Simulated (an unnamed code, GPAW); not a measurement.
# Polarisability and absorbance of two-dimensional PbO2 (model structure), part 2 of 2

A sheet has no bulk dielectric constant, so the results for PbO2 (model structure) are given per area. The structure is a model built here, which may or may not match a known phase. The cell is first relaxed with the unnamed code.

GPAW 26.7.0; DFT, PBE, plane-wave PAW (GPAW data sets), scalar-relativistic, RPA, optical limit.

So far: The structure; Relaxation.

### Step 3. Ground state

First the ground state: is it a metal or has it a gap?

This step: DFT, PBE, plane-wave PAW (GPAW data sets), scalar-relativistic, ground state (GPAW 26.7.0).

The cell differs from the one that the last finished run ended in (c 27.956 → 18.031 Å).

gs.py

```python
from ase import Atoms
from ase.dft.bandgap import bandgap
from gpaw import GPAW, PW, FermiDirac

atoms = Atoms(['Pb', 'O', 'O'],
              cell=[[3.413266840195, -0.000000003001, 0.000000000000],
                    [1.706633422697, 2.955975792004, 0.000000000000],
                    [0.000000000000, 0.000000000000, 18.030746670000]],
              scaled_positions=[[0.333333333333, 0.333333333333, 0.500000000000],
                                [0.000000000000, 1.000000000000, 0.441104703700],
                                [0.666666666667, 0.666666666667, 0.558895296300]],
              pbc=[True, True, False])
atoms.calc = GPAW(mode=PW(450), xc='PBE', kpts={'size': (8, 8, 1), 'gamma': True},
                  occupations=FermiDirac(0.05), maxiter=150, txt='gs.txt')
print('energy (eV)', atoms.get_potential_energy())
print('Fermi level (eV)', atoms.calc.get_fermi_level())
print('valence electrons', atoms.calc.get_number_of_electrons())
print('gap (eV)', bandgap(atoms.calc, output=None)[0])
print('direct gap (eV)', bandgap(atoms.calc, direct=True, output=None)[0])
atoms.calc.write('gs.gpw')
```

Run with:

```
> OMP_NUM_THREADS=1 python gs.py
```

Numbers of over 12 decimals in the logs are rounded to 6 here.

What it wrote:

```text
__  _  _
 | _ |_)|_||  |
 |__||  | ||/\| - 26.7.0

Versions:
  Python: 3.12.14
  ASE:    3.29.0
  Numpy:  2.5.5
  Scipy:  1.18.1
  Libxc:  7.0.0

Input parameters:
  mode=PW(ecut=450.000000),
  kpts=MonkhorstPack(size=(8, 8, 1), gamma=True),
  maxiter=150,
  occupations=Occupations(name='fermi-dirac', width=0.05, fixmagmom=False),
  xc=XC(name='PBE')

Diagonalizing LCAO Hamiltonian
Converting LCAO to pw mode

            O

       PbO

Atoms  # Å, Bohr magnetons
|   | symbol |        x |        y |         z |    initial magnetic moments |
| 0 |     Pb | 1.706633 | 0.985325 |  9.015373 | ( 0.0000,  0.0000,  0.0000) |
| 1 |      O | 1.706633 | 2.955976 |  7.953447 | ( 0.0000,  0.0000,  0.0000) |
| 2 |      O | 3.413267 | 1.970651 | 10.077300 | ( 0.0000,  0.0000,  0.0000) |

Unit cell  # Å
| periodic |        x |         y |         z |   lengths |    angles |
|      yes | 3.413267 | -0.000000 |  0.000000 |  3.413267 | 90.000000 |
|      yes | 1.706633 |  2.955976 |  0.000000 |  3.413267 | 90.000000 |
|       no | 0.000000 |  0.000000 | 18.030747 | 18.030747 | 60.000000 |

Number of symmetries: 6
Symmetry operations  # r_c * U_cc + t_c -> r_c
|   | kind |            matrix            |
| 0 |  E   |  1, 0, 0,  0, 1, 0,  0, 0, 1 |
| 1 |  σ   |  1,-1, 0,  0,-1, 0,  0, 0, 1 |
| 2 |  σ   |  0, 1, 0,  1, 0, 0,  0, 0, 1 |
| 3 |  C3  |  0,-1, 0,  1,-1, 0,  0, 0, 1 |
| 4 |  C3  | -1, 1, 0, -1, 0, 0,  0, 0, 1 |
| 5 |  σ   | -1, 0, 0, -1, 1, 0,  0, 0, 1 |

BZ-sampling:
  Number of BZ points: 64
  Number of IBZ points: 10

  Monkhorst-Pack size: [8, 8, 1]
  Monkhorst-Pack shift: [0.0625, 0.0625, 0.0]

K-points  # in reciprocal-cell coordinates
|   |                                coordinates |     weight |
| 0 | (  0.00000000,   0.00000000,   0.00000000) | 0.01562500 |
| 1 | (  0.12500000,   0.12500000,   0.00000000) | 0.09375000 |
| 2 | (  0.25000000,   0.12500000,   0.00000000) | 0.09375000 |
| 3 | (  0.25000000,   0.25000000,   0.00000000) | 0.09375000 |
| 4 | (  0.37500000,  -0.25000000,   0.00000000) | 0.09375000 |
| 5 | (  0.37500000,   0.25000000,   0.00000000) | 0.18750000 |
| 6 | (  0.37500000,   0.37500000,   0.00000000) | 0.09375000 |
| 7 | (  0.50000000,   0.25000000,   0.00000000) | 0.09375000 |
| 8 | (  0.50000000,   0.37500000,   0.00000000) | 0.18750000 |
| 9 | (  0.50000000,   0.50000000,   0.00000000) | 0.04687500 |

Plane wave coefficients: 3972
Cutoff: 450.000000 eV

Spin-components: 1 (collinear spins)
Bands:           17
Projectors:      16
Spin-degeneracy: 2
Datatype:        complex128

Parallelization:
  kpt:    1
  domain: 1
  band:   1

Density:
  Valence electrons: 26.0
  Components: 1
  Grid points: [18 18 90]
  Charge: 0.0  # |e|

Potential:
  Grid points: [18 18 90]

species:
  Pb:
    name:    Lead
    id:
    Z:       82.0
    valence: 14
    core:    68
    charge:  0.0  # [|e|]
    compensation charges:
      type: gauss
      rc: 0.38  # [Å]
      lmax: 2
    cutoffs:
      filter: 2.36  # [Å]
      core: 2.43  # [Å]
    projectors
    | kind |    occ | energy [eV] | rcut [Å] |
    |   6s |  2.000 |     -11.969 |    1.259 |
    |   6p |  2.000 |      -3.506 |    1.275 |
    |   5d | 10.000 |     -21.211 |    1.217 |
    |    s |        |      15.243 |    1.259 |
    |    p |        |      23.705 |    1.275 |
    |    d |        |       6.001 |    1.217 |

    Using partial waves for Pb as LCAO basis

  O:
    name:    Oxygen
    id:
    Z:       8.0
    valence: 6
    core:    2
    charge:  0.0  # [|e|]
    compensation charges:
      type: gauss
      rc: 0.21  # [Å]
      lmax: 2
    cutoffs:
      filter: 1.17  # [Å]
      core: 0.83  # [Å]
    projectors
    | kind |    occ | energy [eV] | rcut [Å] |
    |   2s |  2.000 |     -23.961 |    0.688 |
    |   2p |  4.000 |      -9.029 |    0.598 |
    |    s |        |       3.251 |    0.688 |
    |    p |        |      18.182 |    0.598 |
    |    d |        |       0.000 |    0.619 |

    Using partial waves for O as LCAO basis

Reference energy: -571356.167966  # eV

eigensolver:
  PPCG
  Converge bands: occupied
  niter=2

density mixing:
  MSR1-Mixer
  Pratt-step length: 0.05
  Maximum mixing coefficient: 0.75
  Old densities: 10
  SVD Regularization: 0.005
  Good broyden scale: 1.0
  Trust region scale: 1.0
  Backstep threshold: 4.0
  History deletion threshold: 6.0
  Fourier metric: weight=20.0, sigma=0.015

occupation numbers:
  Fermi-Dirac:
    width: 0.0500  # eV

poisson solver:
  ecut: 3600.000000  # eV

xc functional:
  name: PBE with 2 nearest neighbor stencil

convergence criteria:
- Maximum [total energy] change in last 3 cyles: 0.0005 eV / valence electron
- Maximum integral of absolute [dens]ity change: 0.0001 electrons / valence electron
- Maximum integral of absolute [eigenst]ate change: 4e-08 eV^2 / valence electron
maximum number of iterations: 150

SCF iterations
|iter     |      energy | eigst |  dens |
|iter:   1||  -16.836773 | +0.24 |       |
|iter:   2||  -16.200818 | -1.22 | -0.90 |
|iter:   3||  -14.637389 | -0.58 | -0.96 |
|iter:   4||  -14.620695 | -2.52 | -1.46 |
|iter:   5||  -14.620769 | -3.04 | -1.76 |
|iter:   6||  -14.621177c| -4.35 | -2.79 |
|iter:   7||  -14.621258c| -5.20 | -3.18 |
|iter:   8||  -14.621259c| -6.36 | -4.08c|
|iter:   9||  -14.621259c| -7.36 | -4.57c|
|iter:  10||  -14.621259c| -7.57c| -5.23c|

Converged in 10 steps
Energy contributions relative to reference atoms: (reference = -571356.167966)

Energy contributions:
  Kinetic:          20.170239
  Coulomb:         -16.729115
  Zero:             -0.278414
  External:          0.000000
  Xc:              -17.783969
  Entropy:          -0.000001
  Spinorbit:         0.000000
  ----------------------------
  Free energy:     -14.621259
  Extrapolated:    -14.621259

dipole moment: (-17.738221, -10.241167, 0.000018)  # |e|*Ang

Fermi level: -4.367
Eigenvalues  # (at kpt = [0.000, 0.000, 0.000])
| band index |      eig [eV] | occ [0-2] |
|          0 |       -22.822 |     2.000 |
|        ... |               |           |
|          5 |       -19.945 |     2.000 |
|          6 |       -19.945 |     2.000 |
|          7 |        -9.615 |     2.000 |
|          8 |        -6.251 |     2.000 |
|          9 |        -6.251 |     2.000 |
|         10 |        -5.624 |     2.000 |
|         11 |        -5.425 |     2.000 |
|         12 |        -5.425 |     2.000 |
|         13 |        -3.808 |     0.000 |
|         14 |         0.026 |     0.000 |
|         15 |         2.832 |     0.000 |
|         16 |         4.581 |     0.000 |

Gap: 1.281 eV
Transition (v -> c):
  (s=0, k=7, n=12, [0.50, 0.25, 0.00]) -> (s=0, k=0, n=13, [0.00, 0.00, 0.00])
Direct/indirect transitions are different
Direct gap: 1.617 eV
Transition at: (s=0, k=0, n=12, [0.00, 0.00, 0.00])
vacuum-level: 3.000  # V

--- standard output ---
energy (eV) -14.621259
Fermi level (eV) -4.366525
valence electrons 26.0
gap (eV) 1.280649
direct gap (eV) 1.617351
```

Read-outs, printed or worked out from the files:

- energy: -14.62 eV
- Fermi energy: -4.367 eV
- gap on the k-mesh: 1.281 eV
- direct gap on the mesh: 1.617 eV
- electrons: 26

There is a gap, 1.28 eV on this mesh (points off the mesh can give less), so no carriers' term is needed.

### Step 4. Bands for the response

The response needs many more empty bands than the density does.

This step: DFT, PBE, plane-wave PAW (GPAW data sets), scalar-relativistic, bands at fixed density (GPAW 26.7.0).

nscf.py

```python
from ase.dft.bandgap import bandgap
from gpaw import GPAW, FermiDirac

calc = GPAW('gs.gpw').fixed_density(kpts={'size': (24, 24, 1), 'gamma': True}, nbands=53, convergence={'bands': 47},
                                    occupations=FermiDirac(0.001), txt='nscf.txt')
print('gap (eV)', bandgap(calc, output=None)[0])
print('direct gap (eV)', bandgap(calc, direct=True, output=None)[0])
print('top band over the Fermi level (eV)', min(calc.get_eigenvalues(kpt=k)[46] for k in range(len(calc.get_ibz_k_points()))) - calc.get_fermi_level())
calc.write('full.gpw', mode='all')
```

Run with:

```
> OMP_NUM_THREADS=1 python nscf.py
```

What it wrote:

```text
Diagonalizing LCAO Hamiltonian
Converting LCAO to pw mode
convergence criteria:
- Maximum integral of absolute [eigenst]ate change: 4e-08 eV^2 / valence electron
maximum number of iterations: 150

SCF iterations
|iter     |      energy | eigst |  dens |
|iter:   1||             | +3.49 |       |
|iter:   2||             | +2.12 |       |
|iter:   3||             | +1.25 |       |
|iter:   4||             | +0.18 |       |
|iter:   5||             | -0.67 |       |
|iter:   6||             | -1.54 |       |
|iter:   7||             | -2.21 |       |
|iter:   8||             | -2.91 |       |
|iter:   9||             | -3.46 |       |
|iter:  10||             | -4.12 |       |
|iter:  11||             | -4.69 |       |
|iter:  12||             | -5.35 |       |
|iter:  13||             | -5.89 |       |
|iter:  14||             | -6.49 |       |
|iter:  15||             | -6.92 |       |
|iter:  16||             | -7.39 |       |
|iter:  17||             | -7.77c|       |
SCF steps: 17
  __  _  _
 | _ |_)|_||  |
 |__||  | ||/\| - 26.7.0

Versions:
  Python: 3.12.14
  ASE:    3.29.0
  Numpy:  2.5.5
  Scipy:  1.18.1
  Libxc:  7.0.0

Input parameters:
  mode=PW(ecut=450.000000),
  convergence={'bands': 47},
  gpts=array([18, 18, 90]),
  kpts=MonkhorstPack(size=(24, 24, 1), gamma=True),
  maxiter=150,
  nbands=53,
  occupations=Occupations(name='fermi-dirac', width=0.001, fixmagmom=False),
  parallel={},
  xc=XC(name='PBE')

--- standard output ---
gap (eV) 1.275421
direct gap (eV) 1.617351
top band over the Fermi level (eV) 21.857958
```

This step gave:

* gap on the k-mesh: 1.275 eV

### Step 5. Dielectric function, RPA

Local fields let the induced charge screen the field inside the cell, which as a rule lowers ε, most along directions where the density is uneven.

This step: DFT, PBE, plane-wave PAW (GPAW data sets), scalar-relativistic, RPA, optical limit (GPAW 26.7.0).

df.py

```python
from gpaw.response.df import DielectricFunction

df = DielectricFunction('full.gpw', frequencies={'type': 'nonlinear', 'domega0': 0.03, 'omega2': 8},
                        ecut=50,
                        eta=0.2,
                        nbands=47,
                        truncation='2D',
                        txt='df.txt')
for direction in ['x', 'z']:
    df.get_polarizability(xc='RPA', direction=direction, filename=f'df_{direction}.csv')
```

Run with:

```
> OMP_NUM_THREADS=1 python df.py
```

What it wrote:

```text
Using integrator: PointIntegrator
NonLinearFrequencyDescriptor(from 0.000 to 43.235 eV, 446 points)
Nonperiodic BCs:  [False False  True]
Using integrator: PointIntegrator
NonLinearFrequencyDescriptor(from 0.000 to 43.235 eV, 446 points)
Nonperiodic BCs:  [False False  True]

Calculating chi0 body with:
    Ground state adapter containing:
    Number of spins: 1
    Number of kpoints: 576
    Number of irreducible kpoints: 61
    Number of completely occupied states: 13
    Number of partially occupied states: 13

    Linear response parametrization:
    q_c: [0.0, 0.0, 0.0]
    Number of frequency points: 446
    Planewave cutoff: 50.0
    Number of bands: 47
    Number of planewaves: 123
    Broadening (eta): 0.2

Integrating chi0 body.

Symmetries of q_c:
    Direct symmetries (Uq -> q): 6
    Indirect symmetries (TUq -> q): 6
In total 12 allowed symmetries.

61 groups of equivalent kpoints. 89.409722% reduction.

Integral kind: spectral function

Calculating chi0 optical extensions with:
    Ground state adapter containing:
    Number of spins: 1
    Number of kpoints: 576
    Number of irreducible kpoints: 61
    Number of completely occupied states: 13
    Number of partially occupied states: 13

    Linear response parametrization:
    Number of frequency points: 446
    Planewave cutoff: 50.0
    Number of bands: 47
    Number of planewaves: 123
    Broadening (eta): 0.2
Integrating chi0 head and wings.

Symmetries of q_c:
    Direct symmetries (Uq -> q): 6
    Indirect symmetries (TUq -> q): 6
In total 12 allowed symmetries.

61 groups of equivalent kpoints. 89.409722% reduction.

Integral kind: spectral function wings
```

This step gave:

```
static polarisability along x : 2.013 Å
strongest absorbance peak     : 6.850 eV
peak absorbance               : 15.23 %
```

Values under the direct gap are tails of Lorentzian lines. The absorbance of the free sheet, E ∥ x by photon energy; read off at these points:

| photon energy (eV) | absorbance of the free sheet, E ∥ x (%) |
| --- | --- |
| 0.00 | 0 |
| 0.50 | 0.00809 |
| 1.00 | 0.0396 |
| 1.50 | 0.149 |
| 2.00 | 0.603 |
| 2.50 | 2.32 |
| 3.00 | 3.49 |
| 3.50 | 3.61 |
| 4.00 | 3.37 |
| 4.50 | 3.74 |
| 5.00 | 4.25 |
| 5.50 | 6.76 |
| 6.00 | 9.15 |
| 6.50 | 10.3 |
| 6.87 | 15.2 |
| 7.00 | 13.3 |
| 7.50 | 6.19 |
| 8.00 | 4.24 |
| 8.50 | 3.69 |
| 9.00 | 3.44 |
| 9.50 | 3.13 |
| 10.00 | 4.24 |
| 10.50 | 4.81 |
| 11.00 | 6.11 |
| 11.33 | 7.20 |
| 11.50 | 6.97 |
| 12.00 | 5.37 |
| 12.50 | 4.49 |
| 13.00 | 4.51 |
| 13.50 | 4.91 |
| 14.00 | 5.23 |
| 14.50 | 4.65 |
| 15.00 | 4.62 |
| 15.50 | 3.67 |
| 16.00 | 3.09 |
| 16.50 | 2.89 |
| 17.00 | 2.86 |
| 17.50 | 3.53 |
| 18.00 | 3.79 |
| 18.50 | 3.71 |
| 19.00 | 3.44 |
| 19.50 | 3.14 |
| 20.00 | 3.20 |
| 20.50 | 3.28 |
| 21.00 | 3.50 |
| 21.50 | 3.92 |

Values under the direct gap are tails of Lorentzian lines. Im polarisability per area against photon energy; read off at these points:

| photon energy (eV) | E ∥ x (Å) | E ∥ z (Å) |
| --- | --- | --- |
| 0.00 | 0 | 0 |
| 0.50 | 0.0254 | 5.0e-4 |
| 1.00 | 0.0622 | 0.00123 |
| 1.50 | 0.156 | 0.00334 |
| 2.00 | 0.476 | 0.0120 |
| 2.50 | 1.49 | 0.0175 |
| 3.00 | 1.89 | 0.0219 |
| 3.10 | 1.93 | 0.0233 |
| 3.50 | 1.68 | 0.0281 |
| 4.00 | 1.37 | 0.0122 |
| 4.50 | 1.36 | 0.0132 |
| 5.00 | 1.40 | 0.0139 |
| 5.50 | 2.08 | 0.0130 |
| 6.00 | 2.64 | 0.0132 |
| 6.50 | 2.78 | 0.0180 |
| 6.82 | 4.14 | 0.0332 |
| 7.00 | 3.47 | 0.0363 |
| 7.50 | 1.38 | 0.0634 |
| 8.00 | 0.870 | 0.0702 |
| 8.50 | 0.708 | 0.104 |
| 9.00 | 0.622 | 0.0904 |
| 9.50 | 0.533 | 0.0922 |
| 10.00 | 0.696 | 0.0812 |
| 10.50 | 0.756 | 0.0789 |
| 11.00 | 0.929 | 0.0760 |
| 11.33 | 1.08 | 0.0785 |
| 11.50 | 1.03 | 0.0848 |
| 12.00 | 0.744 | 0.104 |
| 12.50 | 0.592 | 0.115 |
| 13.00 | 0.571 | 0.109 |
| 13.50 | 0.600 | 0.0907 |
| 14.00 | 0.619 | 0.0929 |
| 14.50 | 0.528 | 0.115 |
| 15.00 | 0.507 | 0.131 |
| 15.50 | 0.386 | 0.170 |
| 16.00 | 0.313 | 0.240 |
| 16.50 | 0.283 | 0.304 |
| 16.75 | 0.271 | 0.321 |
| 17.00 | 0.272 | 0.302 |
| 17.50 | 0.328 | 0.221 |
| 18.00 | 0.343 | 0.283 |
| 18.27 | 0.322 | 0.328 |
| 18.50 | 0.328 | 0.310 |
| 19.00 | 0.295 | 0.296 |
| 19.50 | 0.261 | 0.298 |
| 20.00 | 0.260 | 0.302 |
| 20.50 | 0.260 | 0.306 |
| 21.00 | 0.271 | 0.293 |
| 21.50 | 0.298 | 0.266 |

The Re polarisability per area by photon energy:

| photon energy (eV) | E ∥ x (Å) | E ∥ z (Å) |
| --- | --- | --- |
| 0 | 2.01 | 0.238 |
| 1 | 2.14 | 0.241 |
| 2 | 2.69 | 0.248 |
| 3 | 1.95 | 0.244 |
| 4 | 1.34 | 0.234 |
| 5 | 1.62 | 0.246 |
| 6 | 0.975 | 0.263 |
| 7 | -1.48 | 0.290 |
| 8 | -0.853 | 0.301 |
| 9 | -0.414 | 0.257 |
| 10 | -0.0379 | 0.248 |
| 11 | 0.0116 | 0.261 |
| 12 | -0.425 | 0.282 |
| 13 | -0.273 | 0.255 |
| 14 | -0.338 | 0.299 |
| 15 | -0.405 | 0.337 |
| 16 | -0.354 | 0.387 |
| 17 | -0.227 | 0.227 |
| 18 | -0.238 | 0.308 |
| 19 | -0.267 | 0.209 |
| 20 | -0.211 | 0.189 |
| 21 | -0.191 | 0.166 |

### Step 6. What came out

| Property | Result |
| --- | --- |
| static polarisability along x | 2.01 Å |
| strongest absorbance peak | 6.85 eV |
| peak absorbance | 15.2 % |

What this shows: At this level (PBE, RPA) the PbO2 sheet has a static in-plane polarisability of 2.01 Å and absorbs 1.1 % of green light at normal incidence. In the base run the highest peak of the absorbance is 15.2 % of normally incident light, at 6.85 eV (E ∥ x, up to 22 eV). On the mesh the gap is 1.28 eV and the least direct gap 1.62 eV, so on this mesh the band edges lie at different points. Excitons and phonon-assisted transitions are missing; PBE gaps are as a rule too small, which pulls the onset down and the polarisability up, while the missing spin-orbit coupling works the other way with such heavy atoms. Spin-orbit coupling is left out although heavy atoms are present. The sum runs over mesh points, so small or evenly spaced maxima can still be ripples of the mesh. The curves end at 22 eV, about where the summed bands run out. GPAW gives the polarisability directly, with the Coulomb interaction cut off across the sheet. In this version of GPAW the matrix elements of the optical limit are incomplete, which can lower ε − 1 by up to a tenth where first-row anions or d states rule, and shift it by more in d metals.

[Machine, clock and banner lines and Python warnings are left out of the logs.]

[Logs are printed without paths, hosts, clocks, repeated set-up lines and the standing remarks that a program may print on its own settings, such as how far it seeks lower states.]

[Hosts, paths, dates, database ids (printed as entryN), source tags and the programs' standing remarks are cut or masked in the printed files.]
